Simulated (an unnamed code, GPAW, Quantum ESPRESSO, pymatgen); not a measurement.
# BaGe2: relaxed cells against the measured structure, part 2 of 2

The experiment: a structure determination of BaGe2 (Zeitschrift fuer Naturforschung, Teil B. Anorganische Chemie, Organische Chemie (33,1978-41,1986) 35 397 1980; from the Crystallography Open Database) gives coordinates of symmetry I4_1/amd and, in the standard setting, a = 4.7690 Å, c = 14.7370 Å; the temperature isn't stated. Of 1 other database entry left by a screen for date, conditions and known doubts (one for each paper, copies merged, outliers from papers on other subjects dropped), 1 agrees within 0.3 % on the edges; its volume differs by -0.6 %. The calculations give a static lattice, without the thermal and zero-point expansion that the measured cell holds, so a cell somewhat smaller than measured can be the better one. How near does each level of theory come, and at what cost?

Plane-wave DFT relaxations.

So far, conv a (Å): step 2 (PBEsol, the base run) 4.72; step 3 (LDA) 4.67.

## 4. r2SCAN

Level of this step: DFT, r2SCAN, plane waves, PAW files of the set soft_1, scalar-relativistic, no spin, cell and ions relaxed at zero pressure, no thermal or zero-point expansion; PAW set soft_1 (unnamed code).

The meta-GGA r2SCAN adds the kinetic-energy density and is more flexible than a GGA; it wants a higher cutoff. The cutoff is 500 eV.

File input.yaml:

```yaml
crystal:
  lattice:
    - [-2.3845, 2.3845, 7.3685]
    - [2.3845, -2.3845, 7.3685]
    - [2.3845, 2.3845, -7.3685]
  atoms:
    - { symbol: Ba, position: [0.0, 0.0, 0.0] }
    - { symbol: Ba, position: [0.75, 0.25, 0.5] }
    - { symbol: Ge, position: [0.41678, 0.41678, 0.0] }
    - { symbol: Ge, position: [0.16678, 0.66678, 0.5] }
    - { symbol: Ge, position: [0.33322, 0.83322, 0.5] }
    - { symbol: Ge, position: [0.58322, 0.58322, 0.0] }
kpoints:
  mp_grid: { grid: [10, 10, 10] }
scf:
  occupations: { method: fermi_dirac, width: 0.05 }
hamiltonian:
  xc: r2scan
  pseudopotentials: { kind: paw, paw: { folder: soft_1 } }
relax:
  f_tol: 0.01
  max_steps: 60
  cell: { stress_tol: 0.02 }
output:
  forces: true
  stress: true
```

Launch:

```sh
$ dft run input.yaml --threads 4 --pin off --max-ram 10240MiB --backend cpu --events-out ev --progress --plain --runs-dir out
```

Numbers of over 12 decimals in the logs are rounded to 6 here.

Output:

```text
[...]
Crystal: 6 atoms, lattice volume = 167.584 Å³
Basis set: ecut = 500 eV, 4259 PW (Γ), FFT grids on a1+a3, a2+a3, a3, exchange–correlation on 144×144×240 points (64 copies of the dense FFT grid, shifted against one another)
Bands: 46, of which v1, the nominal top of the filled ones, is band 38 counted from 1 (37 counted from 0)
Symmetry: 16 space group operations
[...]
cell:  # Å, volume = 169.2508 Å³
    - [-2.398088, 2.398088, 7.357673]
    - [2.398088, -2.398088, 7.357673]
    - [2.398088, 2.398088, -7.357673]
  atoms:
    - { symbol: Ba, position: [0, 0, 0] }
    - { symbol: Ba, position: [0.75, 0.250000, 0.5] }
    - { symbol: Ge, position: [0.416974, 0.416974, 0] }
    - { symbol: Ge, position: [0.166974, 0.666974, 0.5] }
    - { symbol: Ge, position: [0.333026, 0.833026, 0.5] }
    - { symbol: Ge, position: [0.583026, 0.583026, 0] }
[key lines of the parts left out:]
SCF converged after 6 iterations
Free energy (F): -29144.341415 eV
Fermi energy:    8.866395 eV
P = ⅓ Tr σ = -0.0051 GPa (-0.051 kbar)
```

The job ended after 96 s (4 threads of Arm Neoverse V1, shared host; peak memory 1.3 GiB).

The PAW files were generated with PBE; the program regenerates their frozen core for this functional.

Conventional cell: a = 4.7962 Å (+0.57 %), c = 14.7154 Å (-0.15 %); volume 28.208 Å³ an atom.

r2SCAN: volume error +1.0 %, against -3.0 % for PBEsol; the edges move by 1.65 % at most.

## 5. r2SCAN+rVV10

A dispersion term is added to r2SCAN, to see how much it pulls the cell in. rVV10 is a nonlocal functional of the density, not a sum over atom pairs. The cutoff is 500 eV.

Changes to input.yaml since step 4:

```diff
@@ -19,2 +19,3 @@
   pseudopotentials: { kind: paw, paw: { folder: soft_1 } }
+  dispersion: rvv10
 relax:
```

Output:

```text
[...]
Crystal: 6 atoms, lattice volume = 167.584 Å³
Basis set: ecut = 500 eV, 4259 PW (Γ), FFT grids on a1+a3, a2+a3, a3, exchange–correlation on 160×160×288 points (64 copies of the dense FFT grid, shifted against one another)
Bands: 46, of which v1, the nominal top of the filled ones, is band 38 counted from 1 (37 counted from 0)
Symmetry: 16 space group operations
[...]
cell:  # Å, volume = 166.2270 Å³
    - [-2.381436, 2.381436, 7.327638]
    - [2.381436, -2.381436, 7.327638]
    - [2.381436, 2.381436, -7.327638]
  atoms:
    - { symbol: Ba, position: [0, 0, 0] }
    - { symbol: Ba, position: [0.75, 0.25, 0.5] }
    - { symbol: Ge, position: [0.416828, 0.416828, 0] }
    - { symbol: Ge, position: [0.166828, 0.666828, 0.5] }
    - { symbol: Ge, position: [0.333172, 0.833172, 0.5] }
    - { symbol: Ge, position: [0.583172, 0.583172, 0] }
[key lines of the parts left out:]
SCF converged after 6 iterations
Free energy (F): -29135.210393 eV
Fermi energy:    9.044828 eV
P = ⅓ Tr σ = 0.0023 GPa (0.023 kbar)
```

Run time: 1.8 min. Hardware: 4 threads; peak memory 1.5 GiB; 7.1 min of CPU time.

Conventional cell: a = 4.7629 Å (-0.13 %), c = 14.6553 Å (-0.55 %); volume 27.705 Å³ an atom.

r2SCAN+rVV10: volume error -0.8 %, against +1.0 % for r2SCAN; the edges move by 0.69 % at most.

## 6. PBEsol-D3(BJ)

A dispersion term is added to PBEsol, to see how much it pulls the cell in.

Changes to input.yaml since step 5:

```diff
@@ -17,5 +17,5 @@
 hamiltonian:
-  xc: r2scan
-  pseudopotentials: { kind: paw, paw: { folder: soft_1 } }
-  dispersion: rvv10
+  xc: pbesol
+  pseudopotentials: { kind: paw, paw: { folder: soft_1 }, xc_functional: pbe }
+  dispersion: d3bj
 relax:
```

Output:

```text
[...]
Crystal: 6 atoms, lattice volume = 167.584 Å³
Basis set: ecut = 420 eV, 3273 PW (Γ), FFT grids on a1+a3, a2+a3, a3, exchange–correlation on 64×64×120 points (8 copies of the dense FFT grid, shifted against one another)
Bands: 46, of which v1, the nominal top of the filled ones, is band 38 counted from 1 (37 counted from 0)
Symmetry: 16 space group operations
[...]
cell:  # Å, volume = 155.4252 Å³
    - [-2.319166, 2.319166, 7.224330]
    - [2.319166, -2.319166, 7.224330]
    - [2.319166, 2.319166, -7.224330]
  atoms:
    - { symbol: Ba, position: [0, 0, 0] }
    - { symbol: Ba, position: [0.75, 0.25, 0.5] }
    - { symbol: Ge, position: [0.415986, 0.415986, 0] }
    - { symbol: Ge, position: [0.165986, 0.665986, 0.5] }
    - { symbol: Ge, position: [0.334014, 0.834014, 0.5] }
    - { symbol: Ge, position: [0.584014, 0.584014, 0] }
[key lines of the parts left out:]
SCF converged after 6 iterations
Free energy (F): -28744.972952 eV
Fermi energy:    9.753674 eV
P = ⅓ Tr σ = -0.0021 GPa (-0.021 kbar)
```

The job ended after 58 s (4 threads; peak memory 0.91 GiB).

Conventional cell: a = 4.6383 Å (-2.74 %), c = 14.4487 Å (-1.96 %); volume 25.904 Å³ an atom.

PBEsol-D3(BJ): volume error -7.3 %, against -3.0 % for PBEsol; the edges move by 1.69 % at most.

## 7. All runs together

```tsv
run	Δa (%)	Δc (%)	c/a	ΔV (%)	largest atom shift from the start (Å)	wall time
PBEsol	-1.06	-0.86	3.0967	-3.0	0.009	54 s
LDA	-2.13	-1.92	3.0967	-6.0	0.009	53 s
r2SCAN	+0.57	-0.15	3.0681	+1.0	0.003	96 s
r2SCAN+rVV10	-0.13	-0.55	3.0770	-0.8	0.001	1.8 min
PBEsol-D3(BJ)	-2.74	-1.96	3.1151	-7.3	0.011	58 s
```

The measured c/a is 3.0902. Shifts are changes of fractional coordinates times the final cell. The unnamed code times are on 4 threads of Arm Neoverse V1, shared host.

## 8. Outcome

```yaml
measured_volume: 27.931 Å³ an atom
range_over_the_levels_shown_base_settings: -7.3 to +1.0 %
a_r2scan_rvv10: 4.7629 Å (measured 4.7690 Å)
c_r2scan_rvv10: 14.6553 Å (measured 14.7370 Å)
```

In words: Among the levels shown here at base settings, nearest the measured volume is r2SCAN+rVV10 (-0.8 %) and furthest PBEsol-D3(BJ) (-7.3 %). Thermal and zero-point motion add to the measured volume, from a few tenths of a percent in stiff or open networks to a few percent in soft salts, soft metals and crystals of the lightest elements, and a static lattice lacks it, so the fair target lies somewhat below the measured value, by an amount that wasn't calculated. The other entries differ from the reference by up to 0.6 % in volume. The order among levels that lie close together is therefore not settled, and convergence was looked at for the base level at most. PBEsol adds 3.1 points of volume to LDA, and both lie below the measurement. Dispersion changes the volume by -1.8 points in r2SCAN+rVV10 and -4.3 points in PBEsol-D3(BJ). Pairwise terms ignore metallic screening; in a metal they tend to overbind, and a gain from them may be a cancelling of errors. Among the unnamed-code levels shown, wall times run from 53 s (LDA) to 1.8 min (r2SCAN+rVV10); they depend on the number of relaxation steps and on a shared host as well as on the functional. The series held 18 more runs that this account leaves out, of which 6 used unsound settings on purpose and 3 others didn't finish. A further level at base settings is among them, so «nearest», «furthest» and the ranges hold for the levels shown alone.

[Logs are printed without paths, hosts, clocks, repeated set-up lines and the standing remarks that a program may print on its own settings, such as how far it seeks lower states.]

[Hosts, paths, dates, database ids (printed as entryN), source tags and the programs' standing remarks are cut or masked in the printed files.]

[Quantum ESPRESSO's closing line is left out.]

[This study's Quantum ESPRESSO runs used version 7.5.]
